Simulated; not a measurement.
# V_N-V_Al (+2) in a 54-atom cell of AlN (F-43m), part 2 of 2

One charge state (+2) of a complex in AlN (F-43m), run in a cell of 54 host atoms with 1 N and 1 Al taken out.

Plane-wave PAW DFT, r2SCAN; relaxation and single points of a defect supercell at fixed charge in a uniform background.

So far: The starting structure; Geometry, r2SCAN.

## (3) Single point on the relaxed structure

Level of this step: plane-wave PAW DFT, r2SCAN; single point of a charged defect supercell on the structure relaxed with r2SCAN.

Defect states can disperse in a cell of this size, so the energy is taken again at a 2×2×2 shifted mesh, on the relaxed structure. This run also reports how far each state near the gap is spread, and the spin density at the nuclei.

The sampling is now a 2×2×2 shifted mesh.

The input, qp2_M2.point/input.yaml:

```yaml
crystal:
  checkpoint: "../qp2_M2.relax.run"
  host: checkpoint
total_charge: 2
basis:
  ecutwfc: 500
  xc_grid: 2
hamiltonian:
  xc: r2scan
kpoints:
  mp_grid: { grid: [2, 2, 2], shift: [0.5, 0.5, 0.5] }
magnetization:
  spin_polarized: true
  initial_magnetization: 2
  spin_locking: { lock_magnetization: hard }
scf:
  occupations: { method: fermi_dirac, width: 0.01 }
  max_iter: 60
output:
  forces: true
  eigenvalues: true
  charged_corrections:
    epsilon: 4.64
    static_epsilon: 8.52
    defect_position: [0.375, 0.375, 0.541667]
  eigenstates: { localisation: true }
  populations: true
  efg: {}
checkpoint:
  read: "../qp2_M2.relax.run"
  write: "../qp2_M2.point.run"
  compress: false
  write_wavefunctions: false
  write_every: 100000
```

On the command line:

```console
> dft run input.yaml --threads 4 --pin off --max-ram 7536MiB --backend cpu --events-out ev --progress --plain --runs-dir out
```

Numbers of over 12 decimals in the logs are rounded to 6 here.

Log:

```text
[...]
crystal.checkpoint: the structure is that of <dir>, a `relax` run, at its step 8: its result, under r2scan at a charge of 2 e; 52 atoms read, 0 with a starting moment; crystal.structure_sha256 for this input is
[...]
Crystal: 52 atoms, lattice volume = 563.217 Å³
Basis set: ecut = 500 eV, 14331 PW (Γ), exchange–correlation on 144×144×144 points (8 copies of the dense FFT grid, shifted against one another)
Bands: 156, of which v1, the nominal top of the filled ones, is band 103 counted from 1 (102 counted from 0)
Symmetry: 1 space group operations
[...]
k-points: 4 of 8 (time reversal used)
[...]
Stability of the state it starts from, as read at its close in the collinear treatment: not read, because the mixer in use, unlike msr1, does not test its closes by its own steps (another_mixer); its run was given moments
Starting moments: Σ|m| = 2 μB on 52 of 52 sites; this step starts from the density that it was given
[...]
SCF iter  13: F=-24146.793633 eV  HF=-24146.793633 eV  |F-HF|=1.36e-8  |Δ(HF+E_count)|=   3.86e-8  Δρ=1.27e-6 (↑9.76e-7 ↓1.27e-6)  dr2=3.09e-8  dr2_τ=1.62e-10  dr2_m=5.32e-10  M=2.000 μB ∫|m|=2.295 μB  ethr=3.79e-11  ⟨swp⟩=5.0  Hψ=3924  notcnv=0
SCF 1 converged in 13 iterations: F = -24146.793633 eV  dr2 = 3.09e-8
[...]
this state was not tested for a lower state beside it, because the mixer in use, unlike msr1, does not test its closes by its own steps (another_mixer; see scf.mixing.algorithm and scf.lower_state_search)
SCF converged after 13 iterations
Magnetization: 2.0000 μB (104.0000 up, 102.0000 down)
Absolute magnetization: 2.2997 μB (∫|ρ↑−ρ↓|, with the PAW one-centre terms)
[...]
Per-site moments (μB) at R_I (Å): [(1.5750849368989726e-5, 0.778194), (-0.000411673, 0.773455), (-0.000237365, 0.773455), [... 49 left out ...]
Free energy (F): -24146.793633 eV
[...]
Internal energy: -24146.793633 eV  (E = F + TS)
E sigma→0 (E₀):  -24146.793633 eV
Fermi energy:    7.287781 (↑ 7.503267, ↓ 7.287781) eV
[...]
--- Forces (eV/Å), atoms counted from 1 ---
  atom   1  Al     0.03892885     0.04017140     0.00914245
  atom   2  N     -0.06314513    -0.06204363    -0.02954272
  [... 7 atoms left out ...]
  atom  10  N      0.05534458    -0.05638443    -0.07714252
  [... 1 atom left out ...]
  atom  12  N     -0.09679005     0.05125520    -0.00639125
  [... 3 atoms left out ...]
  atom  16  N     -0.00176169    -0.03667634    -0.09459136
  [... 5 atoms left out ...]
  atom  22  N     -0.05614826     0.05638043    -0.07747622
  [... 1 atom left out ...]
  atom  24  N      0.04994562    -0.09558277    -0.00658804
  [... 2 atoms left out ...]
  atom  27  Al     0.06552459     0.06702073     0.09102435
  atom  28  N     -0.11989726    -0.12023478    -0.15303575
  [... 2 atoms left out ...]
  atom  31  Al     0.00667169     0.11593632    -0.00139695
  atom  32  N     -0.01026499    -0.02451736    -0.00961550
  [... 10 atoms left out ...]
  atom  43  Al     0.11478115     0.00847223    -0.00247778
  [... 9 atoms left out ...]
  max |Σ_I F_I| component: 8.73e-2 eV/Å
--- PAW observables at the nuclei: V_zz in 10²¹ V/m², potentials from the cell's mean, atoms counted from 1 ---
  [... 18 lines on atoms farther from the defect left out ...]
  atom  10  N  V_zz =    +1.011787   η = 0.8920   by run symmetry: allowed
            electrostatic potential = -515.680371 V   contact ρ = 1409.244688 e/Å³   contact ρ_s (e/Å³): all electrons -0.015678, valence -0.015573
  [... 2 lines on atoms farther from the defect left out ...]
  atom  12  N  V_zz =    +7.394558   η = 0.0247   by run symmetry: allowed
[...]
atom  16  N  V_zz =    +0.988909   η = 0.9033   by run symmetry: allowed
[...]
atom  22  N  V_zz =    +1.011319   η = 0.8903   by run symmetry: allowed
[...]
atom  24  N  V_zz =    +7.371397   η = 0.0243   by run symmetry: allowed
[...]
atom  27  Al V_zz =    +9.621607   η = 0.0053   by run symmetry: allowed
[...]
atom  28  N  V_zz =    +7.333474   η = 0.0172   by run symmetry: allowed
[...]
atom  31  Al V_zz =    +9.610261   η = 0.0279   by run symmetry: allowed
[...]
atom  32  N  V_zz =    +1.021132   η = 0.8831   by run symmetry: allowed
[...]
atom  43  Al V_zz =    +9.610281   η = 0.0278   by run symmetry: allowed
[...]
--- Charged-cell corrections in eV (Makov–Payne, q = +2.000 e, ε = 4.640 of the electrons, 8.520 with the ions) ---
[...]
E_corr1          = +2.170758  (monopole, q²α_M/2εL)
  F Makov-Payne    = n/a  (the rows are of the electrons' constant alone; dft place-levels tells what screens the charge)
[...]
--- Band table (eV; the first three rows and the last of 8) ---
[...]
[... further k-points left out ...]
--- Löwdin populations: 52 sites ---
  site symbol       q [e]    m [muB]
     0     Al      1.8462     0.0002
     1      N      6.0412    -0.0001
  [... 7 atoms left out ...]
     9      N      6.0421    -0.0003
  [... 1 atom left out ...]
    11      N      5.8331     0.6387
  [... 3 atoms left out ...]
    15      N      6.0429    -0.0005
  [... 5 atoms left out ...]
    21      N      6.0421    -0.0003
  [... 1 atom left out ...]
    23      N      5.8339     0.6368
  [... 2 atoms left out ...]
    26     Al      1.8066    -0.0082
    27      N      5.8309     0.6457
  [... 2 atoms left out ...]
    30     Al      1.8044    -0.0080
    31      N      6.0417    -0.0000
  [... 10 atoms left out ...]
    42     Al      1.8043    -0.0080
  [... 9 atoms left out ...]
  spilling = 0.008408 (of n_electrons = 206.000000)
```

It took 2 min on 4 threads of Arm Neoverse V1, shared host; peak memory 2.9 GiB.

Under r2SCAN at a 2×2×2 shifted mesh the largest force component on this structure is 0.16 eV/Å, so it isn't at rest in these settings.

From eigenstates.tsv, first k-point; energies on the run's zero. The participation number counts the atoms that a state is spread over, of 52; bands count from 0.

| spin | band | energy (eV) | occupation | participation | largest share on | share |
| --- | --- | --- | --- | --- | --- | --- |
| down | 96 | 5.861 | 1.00 | 25.4 | N8 | 0.07 |
| down | 97 | 5.911 | 1.00 | 23.4 | N28 | 0.10 |
| down | 98 | 6.005 | 1.00 | 21.8 | N46 | 0.08 |
| down | 99 | 6.126 | 1.00 | 24.1 | N50 | 0.08 |
| down | 100 | 6.176 | 1.00 | 19.2 | N28 | 0.09 |
| down | 101 | 6.670 | 1.00 | 6.0 | N24 | 0.25 |
| down | 102 | 7.946 | 0.00 | 4.1 | N28 | 0.47 |
| down | 103 | 8.157 | 0.00 | 3.7 | N12 | 0.36 |
| down | 104 | 8.714 | 0.00 | 9.4 | Al31 | 0.18 |
| down | 105 | 11.044 | 0.00 | 33.1 | Al27 | 0.06 |
| down | 106 | 11.251 | 0.00 | 31.1 | Al31 | 0.07 |
| up | 98 | 5.861 | 1.00 | 24.8 | N50 | 0.09 |
| up | 99 | 5.885 | 1.00 | 22.4 | N14 | 0.09 |
| up | 100 | 6.052 | 1.00 | 22.8 | N48 | 0.08 |
| up | 101 | 6.083 | 1.00 | 17.6 | N28 | 0.17 |
| up | 102 | 6.139 | 1.00 | 14.3 | N28 | 0.19 |
| up | 103 | 6.318 | 1.00 | 8.9 | N24 | 0.20 |
| up | 104 | 8.677 | 0.00 | 8.4 | Al31 | 0.19 |
| up | 105 | 11.028 | 0.00 | 33.5 | Al27 | 0.06 |
| up | 106 | 11.237 | 0.00 | 31.0 | Al31 | 0.07 |
| up | 107 | 11.348 | 0.00 | 31.6 | Al27 | 0.09 |
| up | 108 | 11.656 | 0.00 | 27.8 | Al27 | 0.13 |

Under r2SCAN at the first k-point of a 2×2×2 shifted mesh, the highest filled state is spin down, spread over 6 of 52 atoms, and the lowest empty one, 1.28 eV above it, is spin down, spread over 4 of 52 atoms.

Löwdin populations of the atoms near the centre, and their excess over far atoms of the same element, which can also hold differences between inequivalent host sites (the log counts sites from 0):

| atom | distance from the centre (Å) | electrons | excess |
| --- | --- | --- | --- |
| N12 | 2.55 | 5.833 | -0.209 |
| N24 | 2.55 | 5.834 | -0.208 |
| N28 | 2.59 | 5.831 | -0.211 |
| Al27 | 2.70 | 1.807 | -0.038 |
| Al31 | 2.70 | 1.804 | -0.040 |
| Al43 | 2.71 | 1.804 | -0.040 |
| N10 | 3.22 | 6.042 | 0.000 |
| N22 | 3.22 | 6.042 | 0.000 |

The largest moments in the atoms' spheres: N28 0.43, N12 0.42, N24 0.42, N34 0.06, N46 0.06, N52 0.06 μB.

Isotropic hyperfine couplings from the contact spin densities (Fermi contact term with core polarisation, no dipolar part), the largest:

| atom | isotope | distance from the centre (Å) | contact spin density (e/Å³) | A (MHz) |
| --- | --- | --- | --- | --- |
| N12 | 14N | 2.55 | 0.755 | 18.1 |
| N24 | 14N | 2.55 | 0.755 | 18.1 |
| N28 | 14N | 2.59 | 0.734 | 17.6 |
| Al25 | 27Al | 3.88 | -0.149 | -12.9 |
| Al7 | 27Al | 3.86 | -0.146 | -12.6 |
| Al19 | 27Al | 3.87 | -0.146 | -12.6 |
| Al33 | 27Al | 3.25 | -0.137 | -11.9 |
| Al45 | 27Al | 3.26 | -0.137 | -11.9 |
| Al11 | 27Al | 3.24 | -0.133 | -11.5 |
| Al23 | 27Al | 3.24 | -0.132 | -11.4 |

From the caveats of place-levels on the r2SCAN run of this state at a 2×2×2 shifted mesh, each cut to its opening words:

- charge +2 (2 μB): it parts from the run that its charge is read beside by 2 carriers, of which the mean alone is read, by its potential at epsilon 4.64, taken for that of held [...]
- charge +2 (2 μB): its alignment with the host at atomic sites is doubtful: the mean over the far sites moves by -0.0603 eV from their farther parts to their nearer, more than [...]
- charge +2 (2 μB): its displacements don't fall off away from the defect: farther atoms stand 0.011 Å off the host's places
- charge +2 (2 μB): flagged: stability check not made

## (4) Summary of results

| Property | Result |
| --- | --- |
| charge | +2 |
| total moment | 2.00 μB, locked in the input |
| energy gained in the first finished relaxation of this state as set up | 3.41 eV, from the randomly displaced start |
| largest displacement from the ideal sites | 0.35 Å |
| atoms nearest to the centre | N 2.55, N 2.55, N 2.59, Al 2.70, Al 2.70, Al 2.71 Å |
| correction by place-levels, image charge and alignment (r2SCAN) | 0.06 eV |
| highest filled state at the first k-point | spin down, spread over 6 of 52 atoms |
| lowest empty state at the first k-point | 1.28 eV above it, spin down, spread over 4 of 52 atoms |
| largest moment in an atom's sphere | 0.43 μB on N28; 2 others come within a tenth of that |

What this shows: At charge +2 the cell relaxes by 3.41 eV from its start (a figure that depends in part on that start) in its first finished relaxation; after the last one (r2SCAN) atoms stand up to 0.35 Å from the ideal sites; at the first k-point the highest filled state is spread over 6 of 52 atoms and the lowest empty one lies 1.28 eV above it. place-levels (r2SCAN) holds charge +2 at 2 μB (lowest) and 0 μB (0.56 eV over the lowest), and puts (+2/+1) at 0.71 eV above the valence top, with a gap of 3.93 eV. The energy fell by 3.405 eV from the randomly displaced start; against the sites as typed, Al27 ends farthest off, by 0.35 Å, once the mean shift is taken out. Against a neutral run at the same places, place-levels reads the difference in charge as narrow (1.24 Å where it is widest against the cell, wide from 1.31 Å); the carrier so read can be that of either run. Keep in mind: r2SCAN makes the gap too small and tends to spread out bound carriers; force components of up to 0.16 eV/Å remain in a run at the final settings.

[Logs are printed without paths, hosts, clocks, repeated set-up lines and the standing remarks that a program may print on its own settings, such as how far it seeks lower states.]

[Hosts, paths, dates, database ids (printed as entryN), source tags and the programs' standing remarks are cut or masked in the printed files.]

[A defect's name tells the site on which it was built; relaxed atoms can leave that site.]

[For some hosts the program warned that the k-mesh of the response run may be too coarse for force constants and the static dielectric constant; such warnings are not shown here.]
